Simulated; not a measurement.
# Charge state −1 of Zn_Al in AlN (P6_3mc), part 2 of 2

Wanted: the geometry of Zn_Al at charge −1 in AlN (P6_3mc), and the states that it brings. We take a cell of 72 host atoms with 1 Al taken out and 1 Zn put in.

Plane-wave PAW DFT, r2SCAN; relaxation and single points of a defect supercell at fixed charge in a uniform background.

So far: The structure; Relaxing the atoms, r2SCAN.

## Step 3: Single point

Level of this step: plane-wave PAW DFT, r2SCAN; single point of a charged defect supercell on the structure relaxed with r2SCAN; PAW set soft_1.

Defect states can disperse in a cell of this size, so the energy is taken again at a 2×2×2 shifted mesh, on the relaxed structure. This run also reports how far each state near the gap is spread.

The sampling is now a 2×2×2 shifted mesh.

Input file qm1.point/input.yaml:

```yaml
crystal:
  checkpoint: "../qm1.relax.run"
  host: checkpoint
total_charge: -1
basis:
  ecutwfc: 500
  xc_grid: 2
hamiltonian:
  xc: r2scan
  pseudopotentials: { kind: paw, paw: { folder: soft_1 } }
kpoints:
  mp_grid: { grid: [2, 2, 2], shift: [0.5, 0.5, 0.5] }
scf:
  occupations: { method: fermi_dirac, width: 0.01 }
  max_iter: 100
output:
  forces: true
  eigenvalues: true
  charged_corrections:
    epsilon: [4.49, 4.49, 4.72]
    static_epsilon: [8.15, 8.15, 9.65]
    defect_position: [0.444444, 0.555556, 0.499602]
  eigenstates: { localisation: true }
  populations: true
  band_densities: [{ bands: [v1, v1] }, { bands: [c1, c1] }]
  write_density: true
  write_potential: true
  volumetric_format: npy
checkpoint:
  read: "../qm1.relax.run"
  write: "../qm1.point.run"
  compress: false
  write_wavefunctions: false
  write_every: 100000
```

On the command line:

```console
dft run input.yaml --threads 4 --pin off --max-ram 7536MiB --backend cpu --events-out ev --progress --plain --runs-dir out
```

Numbers of over 12 decimals in the logs are rounded to 6 here.

The program printed:

```text
[...]
crystal.checkpoint: the structure is that of <dir>, a `relax` run, at its step 5: its result, under r2scan at a charge of -1 e; 72 atoms read, 0 with a starting moment; crystal.structure_sha256 for this input is
[...]
Crystal: 72 atoms, lattice volume = 748.907 Å³
Basis set: ecut = 500 eV, 18913 PW (Γ), exchange–correlation on 144×144×150 points (8 copies of the dense FFT grid, shifted against one another)
Bands: 221, of which v1, the nominal top of the filled ones, is band 149 counted from 1 (148 counted from 0)
Symmetry: 1 space group operations
[...]
k-points: 4 of 8 (time reversal used)
[...]
Stability of the state it starts from, as read at its close in the unpolarized treatment: not read negative (Ritz values of 1 − χ₀K, real part plus size of imaginary part, from 1.1 to 1.7, by its mixing steps under no symmetry)
[...]
SCF iter   7: F=-36198.572085 eV  HF=-36198.572085 eV  |F-HF|=2.46e-8  |Δ(HF+E_count)|=   1.24e-7  Δρ=2.69e-6  dr2=3.13e-8  dr2_τ=1.97e-9  ethr=3.36e-11  ⟨swp⟩=12.8  Hψ=6073  notcnv=0
SCF 1 converged in 7 iterations: F = -36198.572085 eV  dr2 = 3.13e-8
[...]
SCF converged after 7 iterations
Free energy (F): -36198.572085 eV
[...]
Internal energy: -36198.572085 eV  (E = F + TS)
E sigma→0 (E₀):  -36198.572085 eV
Fermi energy:    9.918180 eV
[...]
--- Forces (eV/Å), atoms counted from 1 ---
  atom   1  Al     0.02551974    -0.01947270    -0.02849396
  atom   2  Al    -0.03395143     0.00711156    -0.02223070
  [... 6 atoms left out ...]
  atom   9  Al     0.02219994    -0.01481952    -0.01725625
  [... 1 atom left out ...]
  atom  11  N      0.01332184     0.00504713     0.00024395
  [... 21 atoms left out ...]
  atom  33  Al     0.03005939    -0.01889062    -0.02026173
  atom  34  Zn     0.00194449    -0.00716757    -0.00029213
  atom  35  N      0.06552343    -0.03740222     0.01803475
  [... 1 atom left out ...]
  atom  37  Al     0.02633331    -0.01600110    -0.02000908
  [... 2 atoms left out ...]
  atom  40  N     -0.04593889     0.03186073     0.05796480
  atom  41  Al     0.02344089    -0.01170853    -0.01996128
  [... 1 atom left out ...]
  atom  43  N      0.00293695    -0.00719017    -0.00164166
  [... 1 atom left out ...]
  atom  45  Al     0.02812793    -0.02310243    -0.02117055
  [... 27 atoms left out ...]
  max |Σ_I F_I| component: 1.24e-2 eV/Å
[...]
F Makov-Payne    = n/a  (the rows are of the electrons' constant alone; dft place-levels tells what screens the charge)
[...]
--- Band table (eV) ---
[...]
[... further k-points left out ...]
--- Löwdin populations: 72 sites ---
  site symbol       q [e]
     0     Al      1.8744
     1     Al      1.8906
  [... 6 atoms left out ...]
     8     Al      1.8905
  [... 1 atom left out ...]
    10      N      6.1863
  [... 21 atoms left out ...]
    32     Al      1.8905
    33     Zn     10.4686
    34      N      6.1863
  [... 1 atom left out ...]
    36     Al      1.8902
  [... 2 atoms left out ...]
    39      N      6.1818
    40     Al      1.8905
  [... 1 atom left out ...]
    42      N      6.1864
  [... 1 atom left out ...]
    44     Al      1.8906
  [... 27 atoms left out ...]
  spilling = 0.008658 (of n_electrons = 298.000000)
--- Band densities, each state counted as filled ---
  window                                       electrons  max residual (eV)  cut levels
  bands: [v1, v1]                               2.000000            7.2e-10           0
  bands: [c1, c1]                               2.000000             1.4e-4           0
```

The job ended after 83 s (4 threads of Arm Neoverse V1, shared host; peak memory 4 GiB; 5.5 min of CPU time).

The column dr2 measures how far the density is from self-consistency, as an energy; F and HF (Harris–Foulkes) agree once it is small.

Under r2SCAN at a 2×2×2 shifted mesh the largest force component on this structure is 0.07 eV/Å.

From eigenstates.tsv, first k-point; energies on the run's zero. The participation number counts the atoms that a state is spread over, of 72; bands count from 0.

```csv
spin,band,energy (eV),occupation,participation,largest share on,share
both,143,6.525,2.00,26.8,N36,0.12
both,144,6.583,2.00,39.5,N48,0.05
both,145,6.638,2.00,39.9,N11,0.06
both,146,6.963,2.00,9.8,N11,0.20
both,147,7.246,2.00,8.7,N35,0.22
both,148,7.284,2.00,7.9,N40,0.29
both,149,12.900,0.00,66.9,Al22,0.02
both,150,12.928,0.00,66.4,Al70,0.03
both,151,13.051,0.00,69.1,N23,0.02
both,152,13.165,0.00,63.0,Al22,0.03
both,153,13.230,0.00,61.7,Al57,0.03
```

Under r2SCAN at the first k-point of a 2×2×2 shifted mesh, the highest filled state is spread over 8 of 72 atoms, and the lowest empty one, 5.62 eV above it, is spread over 67 of 72 atoms.

Löwdin populations of the atoms near the centre, and their excess over far atoms of the same element, which can also hold differences between inequivalent host sites (the log counts sites from 0):

```csv
atom,distance from the centre (Å),electrons,excess
Zn34,0.02,10.469,-
N35,1.99,6.186,0.110
N43,2.00,6.186,0.110
N11,2.01,6.186,0.110
N40,2.04,6.182,0.105
Al33,3.06,1.890,0.018
Al41,3.06,1.890,0.018
Al9,3.06,1.890,0.018
```

Smooth density of the highest filled band in the ac plane at fractional y = 0.556, through the centre, with atoms of Al and N and Zn within 0.45 Å of it.

Values in Å⁻³, 13 rows by 16 columns, each cell a mean:
```
0.00 0.00 0.00 0.00 0.00 0.00 0.00 0.00 0.00 0.00 0.00 0.00 0.00 0.00 0.00 0.00
0.00 0.00 0.00 0.00 0.00 0.00 0.00 0.00 0.00 0.00 0.00 0.00 0.00 0.00 0.00 0.00
0.00 0.00 0.00 0.00 0.00 0.01 0.05 0.08 0.02 0.00 0.00 0.00 0.00 0.00 0.00 0.00
0.00 0.00 0.00 0.00 0.00 0.01 0.09 0.22 0.02 0.00 0.00 0.00 0.00 0.00 0.00 0.00
0.00 0.00 0.00 0.00 0.00 0.01 0.10 0.21 0.04 0.00 0.00 0.00 0.00 0.00 0.00 0.00
0.00 0.00 0.00 0.00 0.00 0.01 0.02 0.07 0.01 0.00 0.00 0.00 0.00 0.00 0.00 0.00
0.00 0.00 0.00 0.01 0.02 0.01 0.16 0.42 0.03 0.01 0.01 0.00 0.00 0.00 0.00 0.00
0.00 0.00 0.00 0.00 0.02 0.02 0.02 0.03 0.01 0.01 0.01 0.00 0.00 0.00 0.00 0.00
0.00 0.00 0.00 0.00 0.00 0.00 0.00 0.00 0.00 0.00 0.00 0.00 0.00 0.00 0.00 0.00
0.00 0.00 0.00 0.00 0.00 0.00 0.00 0.00 0.00 0.00 0.00 0.00 0.01 0.00 0.00 0.00
0.00 0.01 0.01 0.00 0.00 0.00 0.00 0.01 0.00 0.00 0.00 0.00 0.01 0.01 0.00 0.00
0.00 0.00 0.00 0.00 0.00 0.00 0.00 0.00 0.00 0.00 0.00 0.00 0.00 0.00 0.00 0.00
0.00 0.00 0.00 0.00 0.00 0.00 0.00 0.00 0.00 0.00 0.00 0.00 0.00 0.00 0.00 0.00
```
Columns run along a (9.3 Å), rows up along c (10.0 Å). Atoms in or near the plane, at fractional coordinates: Al at (0.11, 0.50), N at (0.11, 0.19), Al at (0.11, 0.00), N at (0.11, 0.69), Zn at (0.44, 0.50), N at (0.44, 0.19), Al at (0.44, 0.00), N at (0.44, 0.70), Al at (0.78, 0.50), N at (0.78, 0.19), Al at (0.78, 0.00), N at (0.78, 0.69).

Smooth density of the lowest empty band in the ac plane at fractional y = 0.556, through the centre, with atoms of Al and N and Zn within 0.45 Å of it.

Ten steps, logarithmic in the rise over the least value, from '_' (0.02 × 1e-2 Å⁻³) to '@' (2.31 × 1e-2 Å⁻³), each cell a mean:
```
==--------::::::----::::::----::..::--::::::========
--++****++--____..::==++++==--..__..--====--::::..__
++**####**==--::--==++++++++==--::--========----==++
********++++++++++++====================--====++**##
**++----==++++**++==--::::--==++++==--::..::++**####
++==****==--++++==--==**++==--++++==::==++====**####
--##@@@@##::--==----##@@%%**::--==--++%%@@%%++++**++
::##@@@@##----==----##@@@@**::======**%%@@%%++--==--
::==****++--==++==::==****----++++====++****----====
++==----==++++++++==--::::==++++++++==::::::--==++++
**++==--++++++++++++======++++++++++==--..--==++++**
**++--::--====--====--##**--==--------::..::==++++++
----::::::::......::--++==--::____..::::....::------
::--====--..______::--====--..______::----::::....__
==++++++==--....::--========--::..::----==------====
**++++================----==========--------==++****
**==------==++++++==::..::--++****++--::..::==**####
++--++++====++++++----++==--==++++==--==++====++****
--##@@@@##--====----##%%%%**--====--++%%@@%%++==++==
::##@@@@##----==----##@@%%**::--==--++%%@@%%++::----
--++####++--======::++##**==::========**##**--======
++==----====++++++==--::::--==++++====------==++****
##**----==++++++++++==::::==++++++++==--..==******##
**++--::--========++--..::==++======--::..--++******
```
Columns run along a (9.3 Å), rows up along c (10.0 Å). Atoms in or near the plane, at fractional coordinates: Al at (0.11, 0.50), N at (0.11, 0.19), Al at (0.11, 0.00), N at (0.11, 0.69), Zn at (0.44, 0.50), N at (0.44, 0.19), Al at (0.44, 0.00), N at (0.44, 0.70), Al at (0.78, 0.50), N at (0.78, 0.19), Al at (0.78, 0.00), N at (0.78, 0.69).

Valence density in the ac plane at fractional y = 0.556, through the centre, with atoms of Al and N and Zn within 0.45 Å of it. It is the smooth field of the valence electrons, not physical close to the nuclei.

Ten steps, logarithmic in the rise over the least value, from '_' (0 e/Å³) to '@' (30 e/Å³), each cell a mean:
```
..________..........________..........______........
..________..........________..........______....::..
____________......____________......__________......
____________________________________________________
____......__________........__________......________
..::----::..____..::--==--::..____....::--::....____
::--++++==::..__..::==++++==::____..--==++==--..____
::==++++==::..__..::==++++--..____..--++++++--..____
..::====--..______..::----::..____..::--==--::..____
__..::::..__________..::::..________..::::::..______
__________________..--**++::..______________________
..__________......::**@@@@==........__________......
..________........::++%%##--..........______....::..
..________..........::--::............______....::..
____________......____________......__________......
____________________________________________________
____....______________....____________......________
..::----::..______..::----::..____....::--::....____
::--++++==::..__..::==++==--::____..--==++==--..____
::==++++==::..__..::==++++--::____..--==++++--..____
..::====--..______..--====::..____..::--==--::..____
__..::::..__________..::::..________..::::::..______
____________________________________________________
..__________......__________........__________......
```
Columns run along a (9.3 Å), rows up along c (10.0 Å). Atoms in or near the plane, at fractional coordinates: Al at (0.11, 0.50), N at (0.11, 0.19), Al at (0.11, 0.00), N at (0.11, 0.69), Zn at (0.44, 0.50), N at (0.44, 0.19), Al at (0.44, 0.00), N at (0.44, 0.70), Al at (0.78, 0.50), N at (0.78, 0.19), Al at (0.78, 0.00), N at (0.78, 0.69).

From the caveats of place-levels on the r2SCAN run of this state at a 2×2×2 shifted mesh, each cut to its opening words:

- charge −1: it parts from the run at its places by a charge that spreads by about 1.6 Å along one vector (1.4 Å or more is wide), by its potential at epsilon [4.49, 4.49, [...]

## Step 4: Summary of results

| Item | Value |
| --- | --- |
| charge | −1 |
| total moment | none, the run has no spin polarisation |
| energy gained in the first finished relaxation of this state as set up | 3.14 eV, from the randomly displaced start |
| largest displacement from the ideal sites | 0.14 Å |
| neighbours of Zn34 | N 2.00, N 2.01, N 2.01, N 2.02, Al 3.06, Al 3.06, Al 3.06, Al 3.08, Al 3.08, Al 3.08, Al 3.10, Al 3.10, Al 3.10, Al 3.10 Å |
| move of Zn34 off its site | 0.02 Å |
| highest filled state at the first k-point | spread over 8 of 72 atoms |
| lowest empty state at the first k-point | 5.62 eV above it, spread over 67 of 72 atoms |

In words: At charge −1 the cell relaxes by 3.14 eV from its start (a figure that depends in part on that start) in its first finished relaxation; after the last one (r2SCAN) atoms stand up to 0.14 Å from the ideal sites; at the first k-point the highest filled state is spread over 8 of 72 atoms and the lowest empty one lies 5.62 eV above it. place-levels (r2SCAN) holds charge −1 at 0 μB, and puts (0/−1) at 0.57 eV above the valence top, with a gap of 4.88 eV. The energy fell by 3.142 eV from the randomly displaced start; against the sites as typed, N40 ends farthest off, by 0.14 Å, once the mean shift is taken out. Against a neutral run at the same places, place-levels reads the difference in charge as wide (1.56 Å where it is widest against the cell, wide from 1.40 Å); the carrier so read can be that of either run. Keep in mind: r2SCAN makes the gap too small and tends to spread out bound carriers.

[Logs are printed without paths, hosts, clocks, repeated set-up lines and the standing remarks that a program may print on its own settings, such as how far it seeks lower states.]

[Hosts, paths, dates, database ids (printed as entryN), source tags and the programs' standing remarks are cut or masked in the printed files.]

[A defect's name tells the site on which it was built; relaxed atoms can leave that site.]

[For some hosts the program warned that the k-mesh of the response run may be too coarse for force constants and the static dielectric constant; such warnings are not shown here.]
